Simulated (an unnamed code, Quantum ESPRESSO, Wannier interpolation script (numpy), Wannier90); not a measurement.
# MgAu: spin Hall conductivity from Wannier functions, part 2 of 2

How well does MgAu turn a charge current into a spin current?

Quantum ESPRESSO and Wannier90; PBE, plane waves, spinors with spin–orbit coupling; Wannier interpolation.

So far. Step 2 (SCF on spinors): The run, held to time reversal, converged; its Fermi energy lies at 14.41 eV on this program's zero.

The database entry behind the starting cell differs from later determinations by our own check (0.1 to 0.3 % short, probably kX units), so it need not match the best structure at ambient conditions.

### Step 7. Check of the interpolation

Level of this step: PBE plane-wave DFT on spinors with spin-orbit coupling, PseudoDojo norm-conserving fully relativistic potentials; Wannier interpolation (Wannier90).

Before any sum the model is held against the path.

The input, w.win:

```
(the same file with)
geninterp = true
```

Command:

```
> OMP_NUM_THREADS=1 postw90.x w > geninterp.out
```

What it wrote:

```text
[excerpt: banners, tables of k-points and intermediate centres left out]
                                    SYSTEM
                                    ------
                              Lattice Vectors (Ang)
                    a_1     3.259000   0.000000   0.000000
                    a_2     0.000000   3.259000   0.000000
                    a_3     0.000000   0.000000   3.259000
                   Unit Cell Volume:      34.61410  (Ang^3)
                        Reciprocal-Space Vectors (Ang^-1)
                    b_1     1.927949   0.000000   0.000000
                    b_2     0.000000   1.927949   0.000000
                    b_3     0.000000   0.000000   1.927949
 *----------------------------------------------------------------------------*
 |   Site       Fractional Coordinate          Cartesian Coordinate (Ang)     |
 +----------------------------------------------------------------------------+
 | mg   1   0.50000   0.50000   0.50000   |    1.62950   1.62950   1.62950    |
 | au   1   0.00000   0.00000   0.00000   |    0.00000   0.00000   0.00000    |
 *----------------------------------------------------------------------------*
 *-------------------------------- POSTW90 -----------------------------------*
 |  Number of Wannier Functions               :                26             |
 |  Number of electrons per state             :                 1             |
 |  Scissor shift applied to conduction bands :             0.000             |
 |  Number of valence bands                   :       not defined             |
 |  Fermi energy (eV)                         :             0.000             |
 |  Output verbosity (1=low, 5=high)          :                 1             |
 |  Timing Level (1=low, 5=high)              :                 1             |
[... cut ...]
 |  Global interpolation k-points defined     :                 F             |
 *----------------------------------------------------------------------------*
 *----------------------------------------------------------------------------*
 *------------------------Generic Band Interpolation--------------------------*
 |  Compute Properties at given k-points      :                 T             |
 |  Calculate band gradients                  :                 F             |
 |  Write data into a single file             :                 T             |
 *----------------------------------------------------------------------------*
 *---------------------------------- K-MESH ----------------------------------*
 +----------------------------------------------------------------------------+
 |                    Distance to Nearest-Neighbour Shells                    |
 |                    ------------------------------------                    |
 |          Shell             Distance (Ang^-1)          Multiplicity         |
 |          -----             -----------------          ------------         |
 +----------------------------------------------------------------------------+
 | The b-vectors are chosen automatically                                     |
 | The following shells are used:                       1                     |
 +----------------------------------------------------------------------------+
 |                        Shell   # Nearest-Neighbours                        |
 |                        -----   --------------------                        |
 |                          1               6                                 |
 +----------------------------------------------------------------------------+
 | Completeness relation is fully satisfied [Eq. (B1), PRB 56, 12847 (1997)]  |
 +----------------------------------------------------------------------------+
 |                  b_k Vectors (Ang^-1) and Weights (Ang^2)                  |
 |                  ----------------------------------------                  |
 |            No.         b_k(x)      b_k(y)      b_k(z)        w_b           |
 |            ---        --------------------------------     --------        |
 +----------------------------------------------------------------------------+
 |                           b_k Directions (Ang^-1)                          |
 |                           -----------------------                          |
 |            No.           x           y           z                         |
 |            ---        --------------------------------                     |
 +----------------------------------------------------------------------------+
 Reading restart information from file w.chk :
 written on   at 21:11:12 ... done
 *---------------------------------------------------------------------------*
 |                      Generic Band Interpolation routines                  |
 *---------------------------------------------------------------------------*
 |                                All done.                                  |
 *---------------------------------------------------------------------------*
 *===========================================================================*
 *===========================================================================*
 All done: postw90 exiting
```

Wannier model against the run's bands. Electronic bands along the path, in eV, zero at the Fermi level; # counts the bands kept:

```csv
point,#9,#10,#11,#12,#13,#14,#15,#16
Γ,-3.43,-3.43,4.57,4.57,5.71,5.71,5.71,5.71
halfway,-3.62,-3.62,0.98,0.98,6.61,6.61,7.39,7.39
X,-3.68,-3.68,-2.41,-2.41,10.47,10.47,11.93,11.93
halfway,-2.70,-2.70,-2.33,-2.33,4.36,4.36,7.24,7.24
M,-1.74,-1.74,-1.07,-1.07,-0.56,-0.56,4.50,4.50
halfway,-3.89,-3.89,1.62,1.62,2.39,2.39,8.68,8.68
Γ,-3.43,-3.43,4.57,4.57,5.71,5.71,5.71,5.71
halfway,-4.09,-4.09,2.67,2.67,3.40,3.40,3.81,3.81
R,0.91,0.91,2.41,2.41,2.41,2.41,2.56,2.56
halfway,-2.17,-2.17,-1.31,-1.31,5.55,5.55,6.45,6.45
X,-3.68,-3.68,-2.41,-2.41,10.47,10.47,11.93,11.93
```

The same for DFT:

```csv
point,#9,#10,#11,#12,#13,#14,#15,#16
Γ,-3.43,-3.43,4.57,4.57,5.71,5.71,5.71,5.71
X,-3.68,-3.68,-2.41,-2.41,7.51,7.51,7.92,7.92
M,-1.74,-1.74,-1.07,-1.07,-0.56,-0.56,4.00,4.00
Γ,-3.43,-3.43,4.57,4.57,5.71,5.71,5.71,5.71
R,0.91,0.91,2.41,2.41,2.41,2.41,2.56,2.56
X,-3.68,-3.68,-2.41,-2.41,7.51,7.51,7.92,7.92
```

Numbers from this step:

```yaml
miss_along_the_path_near_the_fermi_energy_r_m_s: 0.1052 eV
miss_along_the_path_near_the_fermi_energy_largest: 0.2629 eV
```

### Step 8. Interpolation on dense meshes

The spin Berry curvature peaks sharply where spin–orbit coupling splits states near the Fermi energy, so the sum is repeated on finer meshes, and a temperature smooths the occupation step.

A script takes Wannier90's subspace and gauge as they are, with no iterations of its own, and reads the exact spin matrices. Pairs of states closer than 0.02 eV are damped in the spin and orbital sums (the key broadening serves the optics alone). Meshes are rounded to multiples of the Wannier mesh, and the results are averaged over the point group, which imposes its zeros and equalities. The key l_leaves_out drops the listed p shells from the orbital operator. 

The input, berry.in:

```
seed = w
model = wannier90
reduce_mesh = true
fermi_energy = 14.40779
temperature = 300
threads = 2
electrons = 13
meshes = 32 32 32  64 64 64  96 96 96
outer_window = 5.04 43.99
frozen_window = 5.04 17.41
l_leaves_out = 2 4  # p shells of the metals
broadening = 0.2
```

Command:

```
> python berry.py berry.in
```

What it wrote:

```text
Wannier interpolation of Berry-phase quantities

 bands 54, functions 26, k-points 64 (4 4 4), neighbours 6
 states in the outer window: 46 to 48; frozen: 12 to 18
 subspace: Omega_I = 24.3705 A^2 [...]; least singular value of the projections 2.41e-01; [...]; share on the trial orbitals 0.9880
 total spread 40.8354 A^2
   n      centre (A)                     spread (A^2)
   1    1.6295    1.6295    1.6295     1.9101
   2    1.6295    1.6295    1.6295     1.9101
   3    1.6295    1.6295    1.6295     2.0012
   4    1.6295    1.6295    1.6295     2.0012
   5    1.6295    1.6295    1.6295     2.0012
   6    1.6295    1.6295    1.6295     2.0012
[...]
sums are averaged over 96 operations of the point group (48 with time reversal)
 Fermi level of the model for 13 electrons at 300 K: 14.3171 eV (-91 meV from the typed one)
 model ready after 4 s

 anomalous Hall conductivity at the Fermi level (S/cm)
   mesh            T = 0: yz          zx          xy    |  T: yz          zx          xy       seconds   points summed
   32   32   32          0.0         0.0         0.0  |         0.0         0.0         0.0      18.2     32768
   64   64   64          0.0         0.0         0.0  |         0.0         0.0         0.0       5.9     10560
   96   96   96          0.0         0.0         0.0  |         0.0         0.0         0.0      16.4     29120
 mesh 32 32 32: spin Hall z:xy x:yz y:zx     319.7     319.7     319.7; orbital     250.3     250.3     250.3; Nernst   0.000   0.000   0.000
 mesh 64 64 64: spin Hall z:xy x:yz y:zx     323.8     323.8     323.8; orbital     250.6     250.6     250.6; Nernst   0.000   0.000   0.000
 mesh 96 96 96: spin Hall z:xy x:yz y:zx     324.5     324.5     324.5; orbital     250.7     250.7     250.7; Nernst   0.000   0.000   0.000
 largest part removed by the averaging on the shifted mesh 32 32 32 (noise of model and mesh): ahc 0, shc 7, ohc 3

 at the Fermi level, T = 300 K: states below 13.000, density of states 0.572 /eV a cell
[...]
plasma energies xx yy zz (eV):    8.426    8.426    8.426
[...]
spin Hall conductivity ((hbar/e) S/cm); rows current, columns field
   x         0.0        0.0        0.0
             0.0        0.0      324.5
             0.0     -324.5        0.0
   y         0.0        0.0     -324.5
             0.0        0.0        0.0
           324.5        0.0        0.0
   z         0.0      324.5        0.0
          -324.5        0.0        0.0
             0.0        0.0        0.0
 orbital (atom-centred) Hall conductivity ((hbar/e) S/cm); rows current, columns field
   x         0.0        0.0        0.0
             0.0        0.0      250.7
             0.0     -250.7        0.0
   y         0.0        0.0     -250.7
             0.0        0.0        0.0
           250.7        0.0        0.0
   z         0.0      250.7        0.0
          -250.7        0.0        0.0
             0.0        0.0        0.0
[...]
done after 44 s
```

Elapsed: 45 s, on 2 threads; peak memory 0.21 GiB.

The model misses the run's bands near the Fermi energy by more than 50 meV r.m.s. or 400 meV, so its sums are not taken as properties.

This step gave:

* least singular value of the projections: 0.2409
* miss along the path near the Fermi energy, r.m.s.: 0.1052 eV
* miss along the path near the Fermi energy, largest: 0.2629 eV

### Step 9. Spin Hall conductivity by postw90

postw90 gives one component by its own formula, as a check of size and sign.

The input, w.win:

```
(the same file with)
berry = true
berry_task = shc
shc_method = qiao
berry_kmesh = 20 20 20
shc_alpha = 1
shc_beta = 2
shc_gamma = 3
kubo_adpt_smr = false
kubo_smr_fixed_en_width = 0.1
fermi_energy_min = 13.4078
fermi_energy_max = 15.4078
fermi_energy_step = 0.1
```

Command:

```
> OMP_NUM_THREADS=1 mpirun -n 2 postw90.x w > shc.out
```

What it wrote:

```text
[excerpt: banners, tables of k-points and intermediate centres left out]
                                    SYSTEM
                                    ------
                              Lattice Vectors (Ang)
                    a_1     3.259000   0.000000   0.000000
                    a_2     0.000000   3.259000   0.000000
                    a_3     0.000000   0.000000   3.259000
                   Unit Cell Volume:      34.61410  (Ang^3)
                        Reciprocal-Space Vectors (Ang^-1)
                    b_1     1.927949   0.000000   0.000000
                    b_2     0.000000   1.927949   0.000000
                    b_3     0.000000   0.000000   1.927949
 *----------------------------------------------------------------------------*
 |   Site       Fractional Coordinate          Cartesian Coordinate (Ang)     |
 +----------------------------------------------------------------------------+
 | mg   1   0.50000   0.50000   0.50000   |    1.62950   1.62950   1.62950    |
 | au   1   0.00000   0.00000   0.00000   |    0.00000   0.00000   0.00000    |
 *----------------------------------------------------------------------------*
 *-------------------------------- POSTW90 -----------------------------------*
 |  Number of Wannier Functions               :                26             |
 |  Number of electrons per state             :                 1             |
 |  Scissor shift applied to conduction bands :             0.000             |
 |  Number of valence bands                   :       not defined             |
 |  Fermi energy     :      21 steps from   13.408 to   15.408 eV             |
 |  Output verbosity (1=low, 5=high)          :                 1             |
 |  Timing Level (1=low, 5=high)              :                 1             |
[... cut ...]
 +----------------------------------------------------------------------------+
 | Completeness relation is fully satisfied [Eq. (B1), PRB 56, 12847 (1997)]  |
 +----------------------------------------------------------------------------+
 |                  b_k Vectors (Ang^-1) and Weights (Ang^2)                  |
 |                  ----------------------------------------                  |
 |            No.         b_k(x)      b_k(y)      b_k(z)        w_b           |
 |            ---        --------------------------------     --------        |
 +----------------------------------------------------------------------------+
 |                           b_k Directions (Ang^-1)                          |
 |                           -----------------------                          |
 |            No.           x           y           z                         |
 |            ---        --------------------------------                     |
 +----------------------------------------------------------------------------+
 Reading restart information from file w.chk :
 written on   at 21:11:12 ... done
 Reading overlaps from w.mmn in get_AA_R
 Reading spin matrices from w.spn in get_SS_R : Created
 Reading spin matrices from w.spn in get_SHC_R : Created
 Reading overlaps from w.mmn in get_SHC_R
 Properties calculated in module  b e r r y
   * Spin Hall Conductivity
     Qiao's SHC (Phys.Rev.B 98.214402)
     Fermi energy scan
 Calculation started
 Interpolation grid: 20 20 20
 Using fixed smearing
       fixed smearing width    0.100 eV
 Output data files related to Spin Hall conductivity:
   * w-shc-fermiscan.dat
 All done: postw90 exiting
```

T = 0 K, mesh [20, 20, 20]. Table of spin Hall conductivity, z:xy by shift of the Fermi energy, zero at the Fermi energy typed for the model:

```csv
shift of the Fermi energy (eV),"spin Hall conductivity, z:xy ((hbar/e) S/cm)"
-1.000,398
-0.900,330
-0.800,332
-0.700,153
-0.600,188
-0.500,222
-0.400,336
-0.300,338
-0.200,353
-0.100,339
0.000,328
0.100,214
0.200,256
0.300,269
0.400,289
0.500,288
0.600,260
0.700,282
0.800,301
0.900,270
1.000,236
```

The scan is centred on the Fermi energy typed for the model. At zero temperature and on this coarse mesh it is a rough check.

### Step 10. Results

```yaml
hall_conductivities: none obtained
```

What this shows: No Hall value is taken from this chain: the model missed its limits, as told above.

[Logs and program files are shortened in this print: banners, set-up blocks, solver, clock and traceback lines can be left out without a mark of their own.]

[Logs are printed without paths, hosts, clocks, repeated set-up lines and the standing remarks that a program may print on its own settings, such as how far it seeks lower states.]

[Hosts, paths, dates, database ids (printed as entryN), source tags and the programs' standing remarks are cut or masked in the printed files.]

[Where a cell is said to come from a database of computed structures, the database is the Materials Project.]

[Lattice constants of own cells that a recipe calls measured were typed without a cited source.]

[This study's Quantum ESPRESSO runs used version 7.5.]
